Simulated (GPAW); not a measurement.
Planning a run of GPAW 26.7.0 on LiF (Griceite). The input:

```python
import json
import numpy as np
from gpaw.mpi import world
from gpaw.response.g0w0 import G0W0

gw = G0W0('full.gpw',
    filename='gw',
    kpts=[0],
    bands=(2, 6),
    ecut=175,
    nbands=85,
    integrate_gamma='WS',
    mpa={'npoles': 2, 'wrange': [0, 60], 'varpi': 20.0, 'eta0': 0.01, 'eta_rest': 1.0, 'alpha': 1})
gw.calculate()
res = {mode: {k: v for k, v in r.items() if k != 'sigma_eskwn'}
       for mode, r in gw.all_results.items()}

if world.rank == 0:
    with open('result.json', 'w') as f:
        json.dump(res, f, default=lambda x: x.tolist())
```

```sh
mpirun -n 8 gpaw python run.py
```

The stored states that it reads are on a 8×8×8 mesh. It takes space group Fm-3m (No. 225, cubic). Conventional cell: a = 4.028 Å, b = 4.028 Å, c = 4.028 Å, α = 90.00°, β = 90.00°, γ = 90.00°. Nearest to Li lie 6 F at 2.01 Å. Nearest to F lie 6 Li at 2.01 Å. Farther neighbours and most contacts between anions are not listed.

How long will it take on 8 MPI ranks of Intel Xeon 6975P-C (Granite Rapids), shared host, and how much memory?

It took 80 s; on shared hardware allow 40 s to 2.7 min. Peak host memory was 1.7 GiB.

The screening grows as filled bands × empty bands × pairs of k points, times the square of the screening basis for the matrix.

[Paths, hosts, dates, memory and timing lines, banners, echoed tables and standing remarks are left out of the program output.]

[Logs are printed without paths, hosts, clocks, repeated set-up lines and the standing remarks that a program may print on its own settings, such as how far it seeks lower states.]

[Runs of the session that timed out or met a known fault of the program may be left out.]

[Hosts, paths, dates, database ids (printed as entryN), source tags and the programs' standing remarks are cut or masked in the printed files.]
